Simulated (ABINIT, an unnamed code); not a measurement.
# Hf (Hafnium): phonons and their coupling to the electrons, part 4 of 6

How strong is the electron-phonon coupling in Hf (Hafnium)?

ABINIT 10.8.3; DFT PBE, scalar-relativistic, plane waves, PseudoDojo norm-conserving pseudopotentials.

So far. Step 7 (Interpolated phonon bands): All branches are real along the path. Step 8 (Sums over the zone): At 300 K the heat capacity has reached 98 % of the Dulong-Petit value. The relaxed cell has a = 3.205, c = 5.074 Å (conventional setting).

## 10. Coupling on the Fermi surface

The double-delta sum over the Fermi surface is done by tetrahedra, which need no width.

eph.abi reads:

```
# electron-phonon driver
optdriver 7
eph_task 1
getwfk_filepath "nscfo_WFK"
getddb_filepath "all_DDB"
getdvdb_filepath "all_DVDB"
ddb_ngqpt 4 4 2
eph_intmeth 2
eph_fsewin 0.15
symdynmat 0
dipdip 0
dipquad 0
quadquad 0
ph_ngqpt 12 12 12
ph_nqshift 1
ph_qshift 0.0 0.0 0.0
ph_intmeth 1
ph_smear 3.0 meV
ph_ndivsm 8
ph_nqpath 8
ph_qpath 
    0.0 0.0 0.0
    0.5 0.0 0.0
    0.33333333 0.33333333 0.0
    0.0 0.0 0.0
    0.0 0.0 0.5
    0.5 0.0 0.5
    0.33333333 0.33333333 0.5
    0.0 0.0 0.5
prtphdos 0

# basis, mesh and filling
ecut 25.0
ngkpt 24 24 12
nshiftk 1
shiftk 0.0 0.0 0.0
istwfk *1
occopt 7
tsmear 0.01
nband 19
nstep 100
diemac 1000000.0
prtebands 0
prtgsr 0

# cell and atoms
acell 6.055819607 6.055819607 9.587652379
rprim 
    1.0 0.0 0.0
    -0.5 0.8660254038 0.0
    0.0 0.0 1.0
ntypat 1
znucl 72
natom 2
typat 1 1
xred 
    1/3 2/3 0.25
    2/3 1/3 0.75
pp_dirpath "./pseudo"
pseudos "Hf.upf"
```

Command:

```bash
$ mrgdv merge all_DVDB dfpt_gammao_POT1 dfpt_gammao_POT3 dfpt_qo_DS1_POT1 dfpt_qo_DS1_POT2 dfpt_qo_DS1_POT3 dfpt_qo_DS2_POT1 dfpt_qo_DS2_POT2 dfpt_qo_DS2_POT3 dfpt_qo_DS3_POT1 dfpt_qo_DS3_POT3 dfpt_qo_DS4_POT1 dfpt_qo_DS4_POT3 dfpt_qo_DS5_POT1 dfpt_qo_DS5_POT2 dfpt_qo_DS5_POT3 dfpt_qo_DS6_POT1 dfpt_qo_DS6_POT2 dfpt_qo_DS6_POT3 dfpt_qo_DS7_POT1 dfpt_qo_DS7_POT3
$ OMP_NUM_THREADS=1 mpirun -n 16 abinit eph.abi > eph.log
```

eph.abo, the main output file:

```text
[banners, grids, parts of the stress and lines that vanish by symmetry left out]
- input  file    -> eph.abi
- output file    -> eph.abo
- root for input  files -> ephi
- root for output files -> epho

 Symmetries : space group P6_3/m m c (#194); Bravais hP (primitive hexag.)
================================================================================
 Values of the parameters that define the memory need of the present run
     intxc =       0    ionmov =       0      iscf =       7    lmnmax =       8
     lnmax =       8     mgfft =      45  mpssoang =       4    mqgrid =    3001
     natom =       2  nloc_mem =       1    nspden =       1   nspinor =       1
    nsppol =       1      nsym =      24    n1xccc =    2501    ntypat =       1
    occopt =       7   xclevel =       2
-    mband =          19        mffmem =           1         mkmem =          27
       mpw =        1846          nfft =       40500          nkpt =         427
================================================================================
================================================================================

--------------------------------------------------------------------------------
------------- Echo of variables that govern the present computation ------------
--------------------------------------------------------------------------------
-
- outvars: echo of selected default values
-   iomode0 =  0 , fftalg0 =312 , wfoptalg0 =  0
-
- outvars: echo of global parameters not present in the input file
-  max_nthreads =    1
-
 -outvars: echo values of preprocessed input variables --------
            acell      6.0558196070E+00  6.0558196070E+00  9.5876523790E+00 Bohr
              amu      1.78490000E+02
        ddb_ngqpt        4    4    2
           dipdip           0
          dipquad           0
             ecut      2.50000000E+01 Hartree
       eph_fsewin      1.50000000E-01 Hartree
-          fftalg         312
           istwfk        1    0    0    0    0    0    0    0    0    0
                         0    0    1    0    0    0    0    0    0    0
                         0    0    0    0    0    0    0    0    0    0
                         0    0    0    0    0    0    0    0    0    0
                         0    0    0    0    0    0    0    0    0    0
                       outvar_i_n : Printing only first  50 k-points.
              ixc     -101130
              kpt      0.00000000E+00  0.00000000E+00  0.00000000E+00
                       4.16666667E-02  0.00000000E+00  0.00000000E+00
                       8.33333333E-02  0.00000000E+00  0.00000000E+00
                       1.25000000E-01  0.00000000E+00  0.00000000E+00
                       [...]
                       outvar_i_n : Printing only first  50 k-points.
         kptrlatt       24    0    0      0   24    0      0    0   12
          kptrlen      1.15051829E+02
P           mkmem          27
            natom           2
            nband          19
            ngfft          30      30      45
             nkpt         427
            nstep         100
             nsym          24
           ntypat           1
              occ      2.000000  2.000000  2.000000  2.000000  2.000000  2.000000
                       2.000000  2.000000  2.000000  2.000000  2.000000  2.000000
                       0.000000  0.000000  0.000000  0.000000  0.000000  0.000000
                       0.000000
                       [...]
                       prtocc : prtvol=0, do not print more k-points.
           occopt           7
        optdriver           7
       ph_intmeth        1
        ph_ndivsm           8
         ph_ngqpt       12   12   12
        ph_nqpath           8
         ph_smear      1.10247967E-04 Hartree
        prtebands           0
           prtgsr           0
         prtphdos           0
         quadquad           0
            rprim      1.0000000000E+00  0.0000000000E+00  0.0000000000E+00
                      -5.0000000000E-01  8.6602540380E-01  0.0000000000E+00
                       0.0000000000E+00  0.0000000000E+00  1.0000000000E+00
          spgroup         194
        symdynmat        0
           symrel      1  0  0   0  1  0   0  0  1      -1  0  0   0 -1  0   0  0 -1
                       0  1  0   1  0  0   0  0  1       0 -1  0  -1  0  0   0  0 -1
                       1  1  0  -1  0  0   0  0  1      -1 -1  0   1  0  0   0  0 -1
                      -1  0  0   1  1  0   0  0  1       1  0  0  -1 -1  0   0  0 -1
                       [...]
            tnons      0.0000000  0.0000000  0.0000000     0.0000000  0.0000000  0.0000000
                      -0.0000000  0.0000000  0.5000000     0.0000000  0.0000000  0.5000000
                       0.0000000  0.0000000  0.5000000     0.0000000  0.0000000  0.5000000
                       0.0000000  0.0000000  0.0000000     0.0000000  0.0000000  0.0000000
                       [...]
            typat      1  1
              wtk        0.00014    0.00087    0.00087    0.00087    0.00087    0.00087
                         0.00087    0.00087    0.00087    0.00087    0.00087    0.00087
                         0.00043    0.00087    0.00174    0.00174    0.00174    0.00174
                         0.00174    0.00174    0.00174    0.00174    0.00174    0.00174
                       [...]
                       outvars : Printing only first  50 k-points.
           xangst     -1.1640780189E-16  1.8501776699E+00  1.2683917854E+00
                       1.6023008636E+00  9.2508883494E-01  3.8051753562E+00
            xcart     -2.1997886449E-16  3.4963290803E+00  2.3969130947E+00
                       3.0279098035E+00  1.7481645402E+00  7.1907392843E+00
             xred      3.3333333333E-01  6.6666666667E-01  2.5000000000E-01
                       6.6666666667E-01  3.3333333333E-01  7.5000000000E-01
            znucl       72.00000

================================================================================

 chkinp: Checking input parameters for consistency.

================================================================================
== DATASET  1 ==================================================================
-   mpi_nproc: 16, omp_nthreads: 1 (-1 if OMP is not activated)

--- !DatasetInfo
iteration_state: {dtset: 1, }
dimensions: {natom: 2, nkpt: 427, mband: 19, nsppol: 1, nspinor: 1, nspden: 1, mpw: 1846, }
cutoff_energies: {ecut:  25.0, pawecutdg:  -1.0, }
electrons: {nelect:   2.40000000E+01, charge:   0.00000000E+00, occopt:   7.00000000E+00, tsmear:   1.00000000E-02, }
meta: {optdriver: 7, eph_task: 1, }
...

 mkfilename: getwfk from: nscfo_WFK

 mkfilename: getddb from: all_DDB

 mkfilename: getdvdb from: all_DVDB

- Reading GS states from WFK file: nscfo_WFK
- Reading DDB from file: all_DDB
- Reading DVDB from file: all_DVDB

  ==== Info on the Cryst% object ====
 Real(R)+Recip(G) space primitive vectors, cartesian coordinates (Bohr,Bohr^-1):
 R(1)=  6.0558196  0.0000000  0.0000000  G(1)=  0.1651304  0.0953381  0.0000000
 R(2)= -3.0279098  5.2444936  0.0000000  G(2)=  0.0000000  0.1906762  0.0000000
 R(3)=  0.0000000  0.0000000  9.5876524  G(3)=  0.0000000  0.0000000  0.1043008
 Unit cell volume ucvol=  3.0450103E+02 bohr^3
 Angles (23,13,12)=  9.00000000E+01  9.00000000E+01  1.20000000E+02 degrees
 Time-reversal symmetry is present
 Reduced atomic positions [iatom, xred, symbol]:
    1)    0.3333333  0.6666667  0.2500000  Hf
    2)    0.6666667  0.3333333  0.7500000  Hf

 DDB file with 8 blocks has been read.
- Cannot find dielectric tensor and Born effective charges in DDB file: all_DDB
 Values initialized with zeros.
- Cannot find quadrupole tensor in DDB file: all_DDB
 Values initialized with zeros.
       Homogeneous q point set in the B.Z.
 Grid q points  :       32
  1)   0.00000000E+00  0.00000000E+00  0.00000000E+00
  2)   2.50000000E-01  0.00000000E+00  0.00000000E+00
  3)   5.00000000E-01  0.00000000E+00  0.00000000E+00
  4)  -2.50000000E-01  0.00000000E+00  0.00000000E+00
  5)   0.00000000E+00  2.50000000E-01  0.00000000E+00
  6)   2.50000000E-01  2.50000000E-01  0.00000000E+00
  7)   5.00000000E-01  2.50000000E-01  0.00000000E+00
  8)  -2.50000000E-01  2.50000000E-01  0.00000000E+00
  9)   0.00000000E+00  5.00000000E-01  0.00000000E+00
 10)   2.50000000E-01  5.00000000E-01  0.00000000E+00
 11)   5.00000000E-01  5.00000000E-01  0.00000000E+00
 12)  -2.50000000E-01  5.00000000E-01  0.00000000E+00
 13)   0.00000000E+00 -2.50000000E-01  0.00000000E+00
 14)   2.50000000E-01 -2.50000000E-01  0.00000000E+00
[...]
26)   2.50000000E-01  5.00000000E-01  5.00000000E-01
 27)   5.00000000E-01  5.00000000E-01  5.00000000E-01
 28)  -2.50000000E-01  5.00000000E-01  5.00000000E-01
 29)   0.00000000E+00 -2.50000000E-01  5.00000000E-01
 30)   2.50000000E-01 -2.50000000E-01  5.00000000E-01
 31)   5.00000000E-01 -2.50000000E-01  5.00000000E-01
 32)  -2.50000000E-01 -2.50000000E-01  5.00000000E-01

 The interatomic forces have been obtained

--- Pseudopotential description ------------------------------------------------
- pspini: atom type   1  psp file is ./pseudo/Hf.upf

   1.05332604E+03                                ecore*ucvol(ha*bohr**3)
--------------------------------------------------------------------------------

 Linear tetrahedron method.
 Mesh step:  10.0 (meV) with npts: 7749
 From emin: -56.5 to emax:  21.0 (eV)
 Number of k-points in the IBZ: 427
 Fermi level:   1.05742085E+01 (eV)
 Total electron DOS at Fermi level in states/eV:   1.37433223E+00
 Total number of electrons at eF:   24.0

- Writing electron DOS to file: epho_EDOS

 ==== Fermi surface info ====
 FS integration done with tetrahedron method
 Total number of k-points in the full mesh: 6912
 For spin: 1
    Number of BZ k-points close to the Fermi surface: 6912 [100.0 %]
    Maximum number of bands crossing the Fermi level: 10
    min band: 9
    Max band: 18

 q-point =    0.000000E+00    0.000000E+00    0.000000E+00
 Mode number    Frequency (Ha)  Linewidth (Ha)  Lambda(q,n)
    1        0.000000E+00    0.000000E+00    0.000000E+00
    2        0.000000E+00    0.000000E+00    0.000000E+00
    3        0.000000E+00    0.000000E+00    0.000000E+00
    4        3.548299E-04    1.654879E-05    1.118751E+00
    5        3.548299E-04    1.634605E-05    1.105045E+00
    6        4.668559E-04    7.189022E-05    2.807448E+00

 q-point =    2.500000E-01    0.000000E+00    0.000000E+00
 Mode number    Frequency (Ha)  Linewidth (Ha)  Lambda(q,n)
    1        2.177027E-04    3.991363E-08    7.168056E-03
    2        2.400622E-04    5.099237E-07    7.531222E-02
    3        4.310073E-04    1.849437E-06    8.473794E-02
    4        4.809539E-04    2.004026E-07    7.374016E-03
    5        4.894855E-04    8.121816E-07    2.885235E-02
    6        5.414674E-04    1.506291E-06    4.372925E-02

 q-point =    5.000000E-01    0.000000E+00    0.000000E+00
 Mode number    Frequency (Ha)  Linewidth (Ha)  Lambda(q,n)
    1        2.907221E-04    1.039519E-06    1.046848E-01
    2        3.245332E-04    9.944757E-07    8.036810E-02
[...]
q-point =    2.500000E-01    2.500000E-01    0.000000E+00
 Mode number    Frequency (Ha)  Linewidth (Ha)  Lambda(q,n)
[...]
q-point =    0.000000E+00    0.000000E+00    5.000000E-01
 Mode number    Frequency (Ha)  Linewidth (Ha)  Lambda(q,n)
[...]
q-point =    2.500000E-01    0.000000E+00    5.000000E-01
 Mode number    Frequency (Ha)  Linewidth (Ha)  Lambda(q,n)
[...]
q-point =    5.000000E-01    0.000000E+00    5.000000E-01
 Mode number    Frequency (Ha)  Linewidth (Ha)  Lambda(q,n)
[...]
6        6.599033E-04    3.137880E-07    6.133148E-03

 q-point =    2.500000E-01    2.500000E-01    5.000000E-01
 Mode number    Frequency (Ha)  Linewidth (Ha)  Lambda(q,n)
    1        2.960496E-04    1.043559E-06    1.013434E-01
    2        2.960496E-04    1.022663E-06    9.931418E-02
    3        5.694969E-04    1.747603E-07    4.586355E-03
    4        5.694969E-04    1.748749E-07    4.589363E-03
    5        6.358837E-04    6.904766E-07    1.453454E-02
    6        6.358837E-04    6.904756E-07    1.453452E-02

 lambda=   0.4900

== END DATASET(S) ==============================================================
================================================================================

 -outvars: echo values of variables after computation
            acell      6.0558196070E+00  6.0558196070E+00  9.5876523790E+00 Bohr
           etotal      0.0000000000E+00
            fcart      0.0000000000E+00  0.0000000000E+00  0.0000000000E+00
           strten      0.0000000000E+00  0.0000000000E+00  0.0000000000E+00
================================================================================
```

This step gave:

```yaml
electron_phonon_coupling_constant: 0.49
density_of_states_at_the_fermi_level: 1.374 states/eV/cell
logarithmic_mean_frequency_weighted_by_the_coupling: 135.4 K
```

Couplings of single modes at the solved wavevectors; frequencies and widths converted from Hartree. Mode couplings, the first 40 of 45 rows:

| q (fractions) | mode | frequency (cm⁻¹) | lambda | linewidth (GHz) |
| --- | --- | --- | --- | --- |
| 0 0 0 | 4 | 77.9 | 1.119 | 108.9 |
| 0 0 0 | 5 | 77.9 | 1.105 | 107.5 |
| 0 0 0 | 6 | 102.5 | 2.807 | 473 |
| 0.25 0 0 | 1 | 47.8 | 0.0072 | 0.26 |
| 0.25 0 0 | 2 | 52.7 | 0.0753 | 3.36 |
| 0.25 0 0 | 3 | 94.6 | 0.0847 | 12.17 |
| 0.25 0 0 | 4 | 105.6 | 0.0074 | 1.32 |
| 0.25 0 0 | 5 | 107.4 | 0.0289 | 5.34 |
| 0.25 0 0 | 6 | 118.8 | 0.0437 | 9.91 |
| 0.5 0 0 | 1 | 63.8 | 0.1047 | 6.84 |
| 0.5 0 0 | 2 | 71.2 | 0.0804 | 6.54 |
| 0.5 0 0 | 3 | 117.7 | 0.0024 | 0.54 |
| 0.5 0 0 | 4 | 118.8 | 0.0229 | 5.18 |
| 0.5 0 0 | 5 | 122.6 | 0.0372 | 8.97 |
| 0.5 0 0 | 6 | 131.8 | 0.0608 | 16.95 |
| 0.25 0.25 0 | 1 | 77.3 | 0.0827 | 7.93 |
| 0.25 0.25 0 | 2 | 94.9 | 0.0699 | 10.11 |
| 0.25 0.25 0 | 3 | 102.2 | 0.2858 | 47.9 |
| 0.25 0.25 0 | 4 | 110.7 | 0.1995 | 39.27 |
| 0.25 0.25 0 | 5 | 120.1 | 0.2694 | 62.35 |
| 0.25 0.25 0 | 6 | 140.9 | 0.0571 | 18.19 |
| 0 0 0.5 | 1 | 55.2 | 0.0064 | 0.31 |
| 0 0 0.5 | 2 | 55.2 | 0.0065 | 0.32 |
| 0 0 0.5 | 3 | 55.2 | 0.0083 | 0.41 |
| 0 0 0.5 | 4 | 55.2 | 0.0083 | 0.41 |
| 0 0 0.5 | 5 | 105.9 | 0.0505 | 9.07 |
| 0 0 0.5 | 6 | 105.9 | 0.0505 | 9.07 |
| 0.25 0 0.5 | 1 | 79.5 | 6.00e-4 | 0.06 |
| 0.25 0 0.5 | 2 | 79.5 | 6.00e-4 | 0.06 |
| 0.25 0 0.5 | 3 | 83.7 | 0.0382 | 4.3 |
| 0.25 0 0.5 | 4 | 83.7 | 0.0382 | 4.3 |
| 0.25 0 0.5 | 5 | 127.6 | 0.0234 | 6.11 |
| 0.25 0 0.5 | 6 | 127.6 | 0.0234 | 6.11 |
| 0.5 0 0.5 | 1 | 96.4 | 0.0088 | 1.31 |
| 0.5 0 0.5 | 2 | 96.4 | 0.0087 | 1.3 |
| 0.5 0 0.5 | 3 | 98.1 | 0.0093 | 1.43 |
| 0.5 0 0.5 | 4 | 98.1 | 0.0093 | 1.44 |
| 0.5 0 0.5 | 5 | 144.8 | 0.0061 | 2.06 |
| 0.5 0 0.5 | 6 | 144.8 | 0.0061 | 2.06 |
| 0.25 0.25 0.5 | 1 | 65 | 0.1013 | 6.87 |

The run also writes an interpolated α²F; it is smeared by 3 meV, which distorts soft spectra, and is not used here.

λ sums to 0.49 on the q mesh, where the acoustic modes at Γ count as zero; the strongest single coupling, 2.8, is that of mode 6 at q = (0 0 0) (the Gaussian sums give totals of 0.48 and 0.79), a spike that the Gaussian sums don't show.

(Continued in part 5 of 6.)

[Host names and launcher messages were left out of these logs when they were recorded.]

[Logs are printed without paths, hosts, clocks, repeated set-up lines and the standing remarks that a program may print on its own settings, such as how far it seeks lower states.]

[Hosts, paths, dates, database ids (printed as entryN), source tags and the programs' standing remarks are cut or masked in the printed files.]
